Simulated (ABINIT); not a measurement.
# SiC (F-43m): a self-consistent loop beyond G0W0, cycle by cycle, part 3 of 4

Aim: iterate the self-energy on SiC (F-43m) and follow the gap from cycle to cycle.

ABINIT 10.8.3; PBE and many-body steps on it, plane waves. Known limits of the many-body steps: not at the basis limit.

So far. Step 11 (QSGW, cycle 3): Against the cycle before, the gap moves by +0.130 eV.

**13. Screening, 6×6×6 mesh, 99 bands, screening to 217.7 eV**

This step: RPA screening on PBE from quasiparticle energies and orbitals, plane waves, norm-conserving pseudopotentials.

Contents of run.abi:

```
acell 3*1.0 Angstrom
rprim 
  -0.000000000000 2.179000000000 2.179000000000
  2.179000000000 0.000000000000 2.179000000000
  2.179000000000 2.179000000000 -0.000000000000
ntypat 2
znucl 14 6
natom 2
typat 1 2
xred 
  0.000000000000 0.000000000000 0.000000000000
  0.250000000000 0.250000000000 0.250000000000
pp_dirpath "pseudos"
pseudos "Si.upf, C.upf"
ecut 37
ngkpt 6 6 6
nshiftk 1
shiftk 0 0 0
kptopt 1
chksymbreak 0
istwfk *1
occopt 1
irdwfk 1
optdriver 3
nband 99
ecuteps 8
inclvkb 2
awtr 1
symchi 1
irdqps 1
gwcalctyp 28
nqptdm 15
qptdm 
  0.1666666667 0.0000000000 0.0000000000
  0.3333333333 0.0000000000 0.0000000000
  0.5000000000 0.0000000000 0.0000000000
  0.1666666667 0.1666666667 0.0000000000
  0.3333333333 0.1666666667 0.0000000000
  0.5000000000 0.1666666667 0.0000000000
  -0.3333333333 0.1666666667 0.0000000000
  -0.1666666667 0.1666666667 0.0000000000
  0.3333333333 0.3333333333 0.0000000000
  0.5000000000 0.3333333333 0.0000000000
  -0.3333333333 0.3333333333 0.0000000000
  0.5000000000 0.5000000000 0.0000000000
  0.5000000000 0.3333333333 0.1666666667
  -0.3333333333 0.3333333333 0.1666666667
  -0.3333333333 0.5000000000 0.1666666667
indata_prefix "in"
outdata_prefix "out"
tmpdata_prefix "tmp"
```

Contents of mrgscr.stdin:

```
2
merged
q0_SCR
out_SCR
1
```

Started as:

```console
OMP_NUM_THREADS=1 mpirun -n 8 abinit run.abi > log; mrgscr < mrgscr.stdin
```

Log:

```text
.Version 10.8.3 of ABINIT. v10.8.2 released Aug 2026.

 Symmetries : space group F-4 3 m (#216); Bravais cF (face-center cubic)
[... echo of the input left out ...]
== DATASET  1 ==================================================================
-   mpi_nproc: 8, omp_nthreads: 1 (-1 if OMP is not activated)

--- !DatasetInfo
iteration_state: {dtset: 1, }
dimensions: {natom: 2, nkpt: 16, mband: 99, nsppol: 1, nspinor: 1, nspden: 1, mpw: 1524, }
cutoff_energies: {ecut:  37.0, pawecutdg:  -1.0, }
[...]
q-point number  1        q = ( 0.166667, 0.000000, 0.000000) [r.l.u.]
--------------------------------------------------------------------------------
[... chi0 elements left out ...]
  Average fulfillment of the sum rule on Im[epsilon] for q-point    2 :    108.62  [%]

--------------------------------------------------------------------------------
  q-point number  2        q = ( 0.333333, 0.000000, 0.000000) [r.l.u.]
--------------------------------------------------------------------------------
[... chi0 elements left out ...]
  Average fulfillment of the sum rule on Im[epsilon] for q-point    3 :    102.80  [%]

 [... 13 further q-points ...]
```

The job ended after 29 s (8 MPI ranks of AMD EPYC 7R43, shared host; peak memory 1.1 GiB).

Numbers from this step:

```yaml
plasma_frequency: 23.09 eV
plane_waves_in_the_screening_matrix: 169
```

This screening reads the quasiparticle levels of the cycle before.

**14. QSGW, cycle 4**

This step: QSGW on PBE, plane waves, norm-conserving pseudopotentials.

run.abi, as its differences from that of step 13:

```diff
@@ -23,12 +23,10 @@
 irdwfk 1
-optdriver 3
+optdriver 4
 nband 99
-ecuteps 8
-inclvkb 2
-awtr 1
-symchi 1
-irdqps 1
 gwcalctyp 28
-nqptdm 15
-qptdm 
+ecutsigx 37
+symsigma 0
+nkptgw 16
+kptgw 
+  0.0000000000 0.0000000000 0.0000000000
   0.1666666667 0.0000000000 0.0000000000
@@ -48,2 +46,24 @@
   -0.3333333333 0.5000000000 0.1666666667
+bdgw 
+  1 14
+  1 14
+  1 14
+  1 14
+  1 14
+  1 14
+  1 14
+  1 14
+  1 14
+  1 14
+  1 14
+  1 14
+  1 14
+  1 14
+  1 14
+  1 14
+ecuteps 8
+irdscr 1
+ppmodel 1
+irdqps 1
+rhoqpmix 0.3
 indata_prefix "in"
```

Started as:

```console
OMP_NUM_THREADS=1 mpirun -n 8 abinit run.abi > log
```

Log:

```text
.Version 10.8.3 of ABINIT. v10.8.2 released Aug 2026.

 Symmetries : space group F-4 3 m (#216); Bravais cF (face-center cubic)
[... echo of the input left out ...]
== DATASET  1 ==================================================================
-   mpi_nproc: 8, omp_nthreads: 1 (-1 if OMP is not activated)

--- !DatasetInfo
iteration_state: {dtset: 1, }
dimensions: {natom: 2, nkpt: 16, mband: 99, nsppol: 1, nspinor: 1, nspden: 1, mpw: 1524, }
cutoff_energies: {ecut:  37.0, pawecutdg:  -1.0, }
[...]
.  kptgw no:  3; Maximum DeltaE = (   0.092  -0.012) for band index: 12
[...]
.  kptgw no: 15; Maximum DeltaE = (   0.397  -0.016) for band index: 14
.  kptgw no: 16; Maximum DeltaE = (   0.397  -0.025) for band index: 14

== END DATASET(S) ==============================================================
================================================================================

 -outvars: echo values of variables after computation  --------
           etotal      0.0000000000E+00
            nband          99
             nkpt          16
          spgroup         216
 [... the other variables as echoed above ...]

 Calculation completed.
```

Wall time 6.7 min (8 MPI ranks); peak memory 2 GiB; 54 min of CPU time.

This step gave:

* quasiparticle gap on the mesh: 2.562 eV
* gap of the density functional on the mesh: 1.361 eV
* k of the valence top: 0, 0, 0
* k of the conduction bottom: 0.5, 0.5, 0
* least direct quasiparticle gap on the computed points: 6.135 eV

Against the cycle before, the gap moves by +0.058 eV.

**15. Screening, 6×6×6 mesh, 99 bands, screening to 217.7 eV**

This step: RPA screening on PBE, plane waves, norm-conserving pseudopotentials.

Contents of run.abi:

```
acell 3*1.0 Angstrom
rprim 
  -0.000000000000 2.179000000000 2.179000000000
  2.179000000000 0.000000000000 2.179000000000
  2.179000000000 2.179000000000 -0.000000000000
ntypat 2
znucl 14 6
natom 2
typat 1 2
xred 
  0.000000000000 0.000000000000 0.000000000000
  0.250000000000 0.250000000000 0.250000000000
pp_dirpath "pseudos"
pseudos "Si.upf, C.upf"
ecut 37
ngkpt 6 6 6
nshiftk 1
shiftk 0 0 0
kptopt 1
chksymbreak 0
istwfk *1
occopt 1
irdwfk 1
optdriver 3
nband 99
ecuteps 8
inclvkb 2
awtr 1
symchi 1
gwcalctyp 28
mbpt_sciss 1.604 eV
nqptdm 1
qptdm 
  0 0 0
indata_prefix "in"
outdata_prefix "out"
tmpdata_prefix "tmp"
```

Log:

```text
.Version 10.8.3 of ABINIT. v10.8.2 released Aug 2026.

 Symmetries : space group F-4 3 m (#216); Bravais cF (face-center cubic)
[... echo of the input left out ...]
== DATASET  1 ==================================================================
-   mpi_nproc: 8, omp_nthreads: 1 (-1 if OMP is not activated)

--- !DatasetInfo
iteration_state: {dtset: 1, }
dimensions: {natom: 2, nkpt: 16, mband: 99, nsppol: 1, nspinor: 1, nspden: 1, mpw: 1524, }
cutoff_energies: {ecut:  37.0, pawecutdg:  -1.0, }
[...]
[... chi0 elements left out ...]
 For q-point:  0.000010 0.000020 0.000030
  dielectric constant =   6.0296
  dielectric constant without local fields =   6.5184

  Average fulfillment of the sum rule on Im[epsilon] for q-point    1 :     94.87  [%]
[... wings left out ...]
== END DATASET(S) ==============================================================
================================================================================

 -outvars: echo values of variables after computation  --------
           etotal      0.0000000000E+00
            nband          99
             nkpt          16
          spgroup         216
 [... the other variables as echoed above ...]

 Calculation completed.
```

Elapsed: 3.1 s, on 8 MPI ranks; peak memory 0.59 GiB; 22 s of CPU time.

Numbers from this step:

* ε∞ with local fields, on this mesh, along the program's q direction: 6.030
* the same without local fields: 6.518
* plasma frequency: 23.09 eV
* plane waves in the screening matrix: 169

This screening uses the functional's bands under a rigid shift, the mean opening of the cycle before.

**16. Screening, 6×6×6 mesh, 99 bands, screening to 217.7 eV**

This step: RPA screening on PBE from quasiparticle energies and orbitals, plane waves, norm-conserving pseudopotentials.

run.abi, as its differences from that of step 15:

```diff
@@ -29,7 +29,21 @@
 symchi 1
+irdqps 1
 gwcalctyp 28
-mbpt_sciss 1.604 eV
-nqptdm 1
+nqptdm 15
 qptdm 
-  0 0 0
+  0.1666666667 0.0000000000 0.0000000000
+  0.3333333333 0.0000000000 0.0000000000
+  0.5000000000 0.0000000000 0.0000000000
+  0.1666666667 0.1666666667 0.0000000000
+  0.3333333333 0.1666666667 0.0000000000
+  0.5000000000 0.1666666667 0.0000000000
+  -0.3333333333 0.1666666667 0.0000000000
+  -0.1666666667 0.1666666667 0.0000000000
+  0.3333333333 0.3333333333 0.0000000000
+  0.5000000000 0.3333333333 0.0000000000
+  -0.3333333333 0.3333333333 0.0000000000
+  0.5000000000 0.5000000000 0.0000000000
+  0.5000000000 0.3333333333 0.1666666667
+  -0.3333333333 0.3333333333 0.1666666667
+  -0.3333333333 0.5000000000 0.1666666667
 indata_prefix "in"
```

mrgscr.stdin is that of step 13.

Started as:

```console
OMP_NUM_THREADS=1 mpirun -n 8 abinit run.abi > log; mrgscr < mrgscr.stdin
```

Log:

```text
.Version 10.8.3 of ABINIT. v10.8.2 released Aug 2026.

 Symmetries : space group F-4 3 m (#216); Bravais cF (face-center cubic)
[... echo of the input left out ...]
== DATASET  1 ==================================================================
-   mpi_nproc: 8, omp_nthreads: 1 (-1 if OMP is not activated)

--- !DatasetInfo
iteration_state: {dtset: 1, }
dimensions: {natom: 2, nkpt: 16, mband: 99, nsppol: 1, nspinor: 1, nspden: 1, mpw: 1524, }
cutoff_energies: {ecut:  37.0, pawecutdg:  -1.0, }
[...]
q-point number  1        q = ( 0.166667, 0.000000, 0.000000) [r.l.u.]
--------------------------------------------------------------------------------
[... chi0 elements left out ...]
  Average fulfillment of the sum rule on Im[epsilon] for q-point    2 :    108.77  [%]

--------------------------------------------------------------------------------
  q-point number  2        q = ( 0.333333, 0.000000, 0.000000) [r.l.u.]
--------------------------------------------------------------------------------
[... chi0 elements left out ...]
  Average fulfillment of the sum rule on Im[epsilon] for q-point    3 :    102.94  [%]

 [... 13 further q-points ...]
```

The job ended after 19 s (8 MPI ranks; peak memory 1.1 GiB; 2.5 min of CPU time).

This step gave:

* plasma frequency: 23.09 eV
* plane waves in the screening matrix: 169

This screening reads the quasiparticle levels of the cycle before.

**17. QSGW, cycle 5**

This step: QSGW on PBE, plane waves, norm-conserving pseudopotentials.

run.abi, as its differences from that of step 16:

```diff
@@ -23,12 +23,10 @@
 irdwfk 1
-optdriver 3
+optdriver 4
 nband 99
-ecuteps 8
-inclvkb 2
-awtr 1
-symchi 1
-irdqps 1
 gwcalctyp 28
-nqptdm 15
-qptdm 
+ecutsigx 37
+symsigma 0
+nkptgw 16
+kptgw 
+  0.0000000000 0.0000000000 0.0000000000
   0.1666666667 0.0000000000 0.0000000000
@@ -48,2 +46,24 @@
   -0.3333333333 0.5000000000 0.1666666667
+bdgw 
+  1 14
+  1 14
+  1 14
+  1 14
+  1 14
+  1 14
+  1 14
+  1 14
+  1 14
+  1 14
+  1 14
+  1 14
+  1 14
+  1 14
+  1 14
+  1 14
+ecuteps 8
+irdscr 1
+ppmodel 1
+irdqps 1
+rhoqpmix 0.3
 indata_prefix "in"
```

Started as:

```console
OMP_NUM_THREADS=1 mpirun -n 8 abinit run.abi > log
```

Log:

```text
.Version 10.8.3 of ABINIT. v10.8.2 released Aug 2026.

 Symmetries : space group F-4 3 m (#216); Bravais cF (face-center cubic)
[... echo of the input left out ...]
== DATASET  1 ==================================================================
-   mpi_nproc: 8, omp_nthreads: 1 (-1 if OMP is not activated)

--- !DatasetInfo
iteration_state: {dtset: 1, }
dimensions: {natom: 2, nkpt: 16, mband: 99, nsppol: 1, nspinor: 1, nspden: 1, mpw: 1524, }
cutoff_energies: {ecut:  37.0, pawecutdg:  -1.0, }
[...]
.  kptgw no:  3; Maximum DeltaE = (  -0.023  -0.005) for band index:  1
[...]
.  kptgw no: 15; Maximum DeltaE = (  -0.165  -0.048) for band index: 14
.  kptgw no: 16; Maximum DeltaE = (  -0.150  -0.000) for band index: 14

== END DATASET(S) ==============================================================
================================================================================

 -outvars: echo values of variables after computation  --------
           etotal      0.0000000000E+00
            nband          99
             nkpt          16
          spgroup         216
 [... the other variables as echoed above ...]

 Calculation completed.
```

Elapsed: 6 min, on 8 MPI ranks; peak memory 2 GiB.

Numbers from this step:

```yaml
quasiparticle_gap_on_the_mesh: 2.577 eV
gap_of_the_density_functional_on_the_mesh: 1.361 eV
k_of_the_valence_top: 0, 0, 0
k_of_the_conduction_bottom: 0.5, 0.5, 0
least_direct_quasiparticle_gap_on_the_computed_points: 6.15 eV
```

Against the cycle before, the gap moves by +0.015 eV.

**18. Screening, 6×6×6 mesh, 99 bands, screening to 217.7 eV**

This step: RPA screening on PBE, plane waves, norm-conserving pseudopotentials.

Contents of run.abi:

```
acell 3*1.0 Angstrom
rprim 
  -0.000000000000 2.179000000000 2.179000000000
  2.179000000000 0.000000000000 2.179000000000
  2.179000000000 2.179000000000 -0.000000000000
ntypat 2
znucl 14 6
natom 2
typat 1 2
xred 
  0.000000000000 0.000000000000 0.000000000000
  0.250000000000 0.250000000000 0.250000000000
pp_dirpath "pseudos"
pseudos "Si.upf, C.upf"
ecut 37
ngkpt 6 6 6
nshiftk 1
shiftk 0 0 0
kptopt 1
chksymbreak 0
istwfk *1
occopt 1
irdwfk 1
optdriver 3
nband 99
ecuteps 8
inclvkb 2
awtr 1
symchi 1
gwcalctyp 28
mbpt_sciss 1.619 eV
nqptdm 1
qptdm 
  0 0 0
indata_prefix "in"
outdata_prefix "out"
tmpdata_prefix "tmp"
```

Log:

```text
.Version 10.8.3 of ABINIT. v10.8.2 released Aug 2026.

 Symmetries : space group F-4 3 m (#216); Bravais cF (face-center cubic)
[... echo of the input left out ...]
== DATASET  1 ==================================================================
-   mpi_nproc: 8, omp_nthreads: 1 (-1 if OMP is not activated)

--- !DatasetInfo
iteration_state: {dtset: 1, }
dimensions: {natom: 2, nkpt: 16, mband: 99, nsppol: 1, nspinor: 1, nspden: 1, mpw: 1524, }
cutoff_energies: {ecut:  37.0, pawecutdg:  -1.0, }
[...]
[... chi0 elements left out ...]
 For q-point:  0.000010 0.000020 0.000030
  dielectric constant =   6.0216
  dielectric constant without local fields =   6.5092

  Average fulfillment of the sum rule on Im[epsilon] for q-point    1 :     94.90  [%]
[... wings left out ...]
== END DATASET(S) ==============================================================
================================================================================

 -outvars: echo values of variables after computation  --------
           etotal      0.0000000000E+00
            nband          99
             nkpt          16
          spgroup         216
 [... the other variables as echoed above ...]

 Calculation completed.
```

Run time: 3 s. Hardware: 8 MPI ranks; peak memory 0.14 GiB; 21 s of CPU time.

This step gave:

* ε∞ with local fields, on this mesh, along the program's q direction: 6.022
* the same without local fields: 6.509
* plasma frequency: 23.09 eV
* plane waves in the screening matrix: 169

This screening uses the functional's bands under a rigid shift, the mean opening of the cycle before.

[end of part 3 of 4]

[Paths, hosts, dates, memory and timing lines, banners, echoed tables and standing remarks are left out of the program output.]

[Logs are printed without paths, hosts, clocks, repeated set-up lines and the standing remarks that a program may print on its own settings, such as how far it seeks lower states.]

[Runs of the session that timed out or met a known fault of the program may be left out.]

[Hosts, paths, dates, database ids (printed as entryN), source tags and the programs' standing remarks are cut or masked in the printed files.]

[G0W0 gaps are taken among the corrected bands and points alone; a level outside them can change the order at an edge.]

[Where the unnamed code stands beside ABINIT at settings called matched, ABINIT's density can come from a denser mesh and the files from another edition; pairs whose starting gaps differed by over 0.03 eV were left out, so agreement reads better than it is.]
